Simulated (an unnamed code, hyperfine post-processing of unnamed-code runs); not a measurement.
# Hyperfine shifts in LiMnPO4 from spin-polarised DFT, part 2 of 2

Wanted: contact shifts and dipolar anisotropies of 7Li, 31P and 17O in paramagnetic LiMnPO4 at 320 K.

DFT, r2SCAN, plane-wave PAW, default files, collinear spin, scalar-relativistic.

So far. Step 2 (All moments parallel): Spin density in the ac plane at fractional y = 0.000, with atoms of Mn and P and Li within 0.2 Å of it.

### 3. One ion reversed at a time

Above the ordering point the moments are not free: their couplings set the Weiss constant, which scales every shift. Reversing one ion measures these couplings, and shows at once how much of each shift that ion sends.

input.yaml

```yaml
crystal:
  lattice:
    - [5.3109171079, 0.0, 0.0]
    - [-2.655458554, 4.5993891329, 0.0]
    - [0.0, 0.0, 13.4487965]
  atoms:
    - { symbol: Mn, position: [0.5, 0.0, 0.0], spin: -4.1 }
    - { symbol: Mn, position: [0.5, 0.5, 0.3333333333], spin: 4.1 }
    - { symbol: Mn, position: [0.0, 0.5, 0.6666666667], spin: 4.1 }
    - { symbol: P, position: [0.5, 0.0, 0.5] }
    - { symbol: P, position: [0.5, 0.5, 0.8333333333] }
    - { symbol: P, position: [0.0, 0.5, 0.1666666667] }
    - { symbol: O, position: [0.7731854771, 0.1811960684, 0.5645837985] }
    - { symbol: O, position: [0.8188039316, 0.2268145229, 0.1020828681] }
    - { symbol: O, position: [0.7731854771, 0.5919894087, 0.7687495348] }
    - { symbol: O, position: [0.8188039316, 0.5919894087, 0.2312504652] }
    - { symbol: O, position: [0.4080105913, 0.2268145229, 0.8979171319] }
    - { symbol: O, position: [0.4080105913, 0.1811960684, 0.4354162015] }
    - { symbol: O, position: [0.5919894087, 0.7731854771, 0.8979171319] }
    - { symbol: O, position: [0.5919894087, 0.8188039316, 0.4354162015] }
    - { symbol: O, position: [0.2268145229, 0.4080105913, 0.7687495348] }
    - { symbol: O, position: [0.1811960684, 0.4080105913, 0.2312504652] }
    - { symbol: O, position: [0.2268145229, 0.8188039316, 0.5645837985] }
    - { symbol: O, position: [0.1811960684, 0.7731854771, 0.1020828681] }
    - { symbol: Li, position: [0.0, 0.0, 0.8333333333] }
    - { symbol: Li, position: [0.0, 0.0, 0.5] }
    - { symbol: Li, position: [0.0, 0.0, 0.1666666667] }
magnetization:
  spin_polarized: true
kpoints:
  mp_grid: { grid: [5, 5, 2] }
scf:
  lower_state_search: "off"
  occupations: { method: fermi_dirac, width: 0.02 }
hamiltonian:
  xc: r2scan
output:
  efg:
    contact_densities: true
    quadrupole_moments_barn: { Mn: 0.33, O: -0.02558, Li: -0.0401 }
  forces: false
```

Launch:

```bash
$ dft run input.yaml --threads 4 --pin off --max-ram 16384MiB --backend cpu --events-out ev --progress --plain --runs-dir out
```

Log:

```text
[a pick of lines, long numbers rounded; other set-up, energy and force rows are left out]
[...]
atom   1  Mn V_zz =    -4.416667   η = 0.5585   by run symmetry: allowed   C_q = -35.2422 MHz
[...]
atom   2  Mn V_zz =    -4.416558   η = 0.5583   by run symmetry: allowed   C_q = -35.2413 MHz
[...]
atom   3  Mn V_zz =    -4.416558   η = 0.5583   by run symmetry: allowed   C_q = -35.2413 MHz
[...]
atom   4  P  V_zz =    +0.749929   η = 0.8614   by run symmetry: allowed
[...]
atom   5  P  V_zz =    +0.747377   η = 0.8897   by run symmetry: allowed
[...]
atom   6  P  V_zz =    +0.747377   η = 0.8897   by run symmetry: allowed
[...]
atom   7  O  V_zz =    +9.760519   η = 0.1465   by run symmetry: allowed   C_q = -6.0371 MHz
[...]
atom   8  O  V_zz =    +9.756457   η = 0.1477   by run symmetry: allowed   C_q = -6.0346 MHz
[...]
atom   9  O  V_zz =    +9.756299   η = 0.1476   by run symmetry: allowed   C_q = -6.0345 MHz
[...]
atom  11  O  V_zz =    +9.756457   η = 0.1477   by run symmetry: allowed   C_q = -6.0346 MHz
[...]
atom  12  O  V_zz =    +9.760519   η = 0.1465   by run symmetry: allowed   C_q = -6.0371 MHz
[...]
atom  13  O  V_zz =    +9.756457   η = 0.1477   by run symmetry: allowed   C_q = -6.0346 MHz
[...]
atom  14  O  V_zz =    +9.760519   η = 0.1465   by run symmetry: allowed   C_q = -6.0371 MHz
[...]
atom  15  O  V_zz =    +9.756299   η = 0.1476   by run symmetry: allowed   C_q = -6.0345 MHz
[...]
atom  16  O  V_zz =    +9.756299   η = 0.1476   by run symmetry: allowed   C_q = -6.0345 MHz
[...]
atom  17  O  V_zz =    +9.760519   η = 0.1465   by run symmetry: allowed   C_q = -6.0371 MHz
[...]
atom  18  O  V_zz =    +9.756457   η = 0.1477   by run symmetry: allowed   C_q = -6.0346 MHz
[...]
atom  19  Li V_zz =    -0.184611   η = 0.0088   by run symmetry: allowed   C_q = +0.1790 MHz
[...]
atom  20  Li V_zz =    -0.184533   η = 0.0088   by run symmetry: allowed   C_q = +0.1789 MHz
[...]
atom  21  Li V_zz =    -0.184611   η = 0.0088   by run symmetry: allowed   C_q = +0.1790 MHz
[...]
```

It took 1.8 min on 4 threads of Arm Neoverse V1, shared host; peak memory 2.3 GiB.

The parallel state has -21445.4652 eV at zero smearing. Each flip reverses one ion with all its periodic images. It gives an energy and, by half the change of the contact field, the share of that set of ions in each shift at 320 K (ppm; atoms of one site can get unlike shares):

```tsv
atom reversed	energy (eV)	change (meV)	Li	P	O
Mn1	-21445.4742	-9.1	-4.5 / 0.3	20 / 14800	50 / 1600 / 19700
```

In mean-field theory Θ = ΔE (S + 1) / (6 S k_B): Θ = -25 K. Couplings between an ion and its own images are missing, and in this cell images lie no farther than 1.2 times the shortest distance between magnetic ions, so couplings that may matter are lost and this Θ is not relied on. Θ = 0 is used for the shifts.

### 4. Cost against result

Spin transfer to the ligands hangs on how far the functional delocalises the open shell, so other levels show how much the fields depend on it.

Contact fields (T) with all moments parallel; times on 4 threads of Arm Neoverse V1, shared host. Each level takes the cutoff that its files ask for.

```tsv
level	moment (μB)	time	Li	P	O
r2SCAN	15.00	79 s	-0.00175	6.06	4.37
PBEsol +U Mn 5 eV	15.00	24 s	0.0167	4.62	2.16
LDA +U Mn 3 eV	15.00	27 s	0.0160	5.06	2.50
```

### 5. From fields to shifts

The shift is δ = B · g μB (S + 1) / (3 k_B (T − Θ)) with g = 2; at 320 K and Θ = 0 K one tesla gives 4898 ppm. The anisotropy is a sum over point dipoles on the Mn ions, scaled alike; on atoms bound to Mn, spin in their own p shell adds an anisotropy that this leaves out.

```tsv
site	nucleus	δ_iso (ppm)	with the calculated Θ	reduced anisotropy (ppm)	asymmetry
Li	7Li	-8.6	-8.0	-778	0.15
P	31P	29700	27600	-788	0.13
O	17O	21400	19900	5000	0.06
```

The reduced anisotropy is δ_zz − δ_iso, with zz the principal value farthest from δ_iso. The Weiss constant adds its own doubt: exchange couplings from semilocal functionals can miss even their sign, and a Θ lower by 100 K would lower every shift by 24 %.

7Li MAS at 9.4 T (155.6 MHz), 20 kHz, 320 K; contact and dipolar shift alone, no orbital or quadrupolar part; lines under 1.5 % of the strongest are left out. Lines of the NMR spectrum (strongest = 100):

```tsv
position (ppm)	label	intensity
-908.6	Li -7	2.5
-780.0	Li -6	7.9
-651.5	Li -5	18
-522.9	Li -4	33
-394.3	Li -3	29
-265.7	Li -2	37
-137.2	Li -1	20
-8.6	Li centre	38
120.0	Li +1	62
248.6	Li +2	100
377.1	Li +3	50
505.7	Li +4	11
634.3	Li +5	2.6
```

31P MAS at 9.4 T (162.2 MHz), 20 kHz, 320 K; contact and dipolar shift alone, no orbital or quadrupolar part; lines under 1.5 % of the strongest are left out. NMR lines, with heights relative to the strongest:

```tsv
position (ppm)	label	intensity
28820.8	P -7	3.8
28944.1	P -6	11
29067.4	P -5	21
29190.8	P -4	35
29314.1	P -3	25
29437.4	P -2	36
29560.7	P -1	25
29684.1	P centre	32
29807.4	P +1	58
29930.7	P +2	100
30054.1	P +3	61
30177.4	P +4	15
30300.7	P +5	3.3
```

### 6. Results

* spin of Mn: 2.50
* Weiss constant, mean field (rough, not used): -25 K
* 7Li contact shift at 320 K, Θ = 0 K: -8.6 ppm
* 31P contact shift at 320 K, Θ = 0 K: 29700 ppm
* 17O contact shift at 320 K, Θ = 0 K: 21400 ppm

At 320 K the Mn moments shift 7Li on Li by -8.6 ppm, 31P on P by 29700 ppm and 17O on O by 21400 ppm, scaled with a pure Curie law. No measured Weiss constant is at hand, and the one from single flips is too rough to scale with, so the shifts are given for a pure Curie law; each 30 K of Θ would move them by about 9 %. The flip reverses only 4 of the 10 nearest couplings; if all are alike and farther ones are small, Θ would be near -61 K, and at 320 K every shift would be 0.84 times the value at Θ = 0. The calculated Θ of -25 K would multiply them by 0.93. Over the levels shown that keep the moment, the field at Li runs from -0.00175 T (r2SCAN) to 0.0167 T (PBEsol +U Mn 5 eV); among the sites in the table it changes sign at Li. On Li the levels differ even in sign, so neither size nor sign of that shift is settled. 1 further run of this session (trial settings, or flips that did not finish) is not shown. The shift of Li is negative: the spin density at the nucleus is opposite to the Mn moments, the mark of spin polarisation outweighing delocalisation. All this holds only well above the ordering temperature and the strongest exchange, neither of which is computed. The orbital (chemical) shift and the pseudocontact shift from g anisotropy are not included. For anions bound to the magnetic ion the point-dipole anisotropy lacks the spin in their own p orbitals, and their lines are broad and relax fast. The dipole sum is for a spherical crystallite; bulk susceptibility, which broadens real lines, and quadrupolar couplings are left out.

[Logs are printed without paths, hosts, clocks, repeated set-up lines and the standing remarks that a program may print on its own settings, such as how far it seeks lower states.]

[Hosts, paths, dates, database ids (printed as entryN), source tags and the programs' standing remarks are cut or masked in the printed files.]
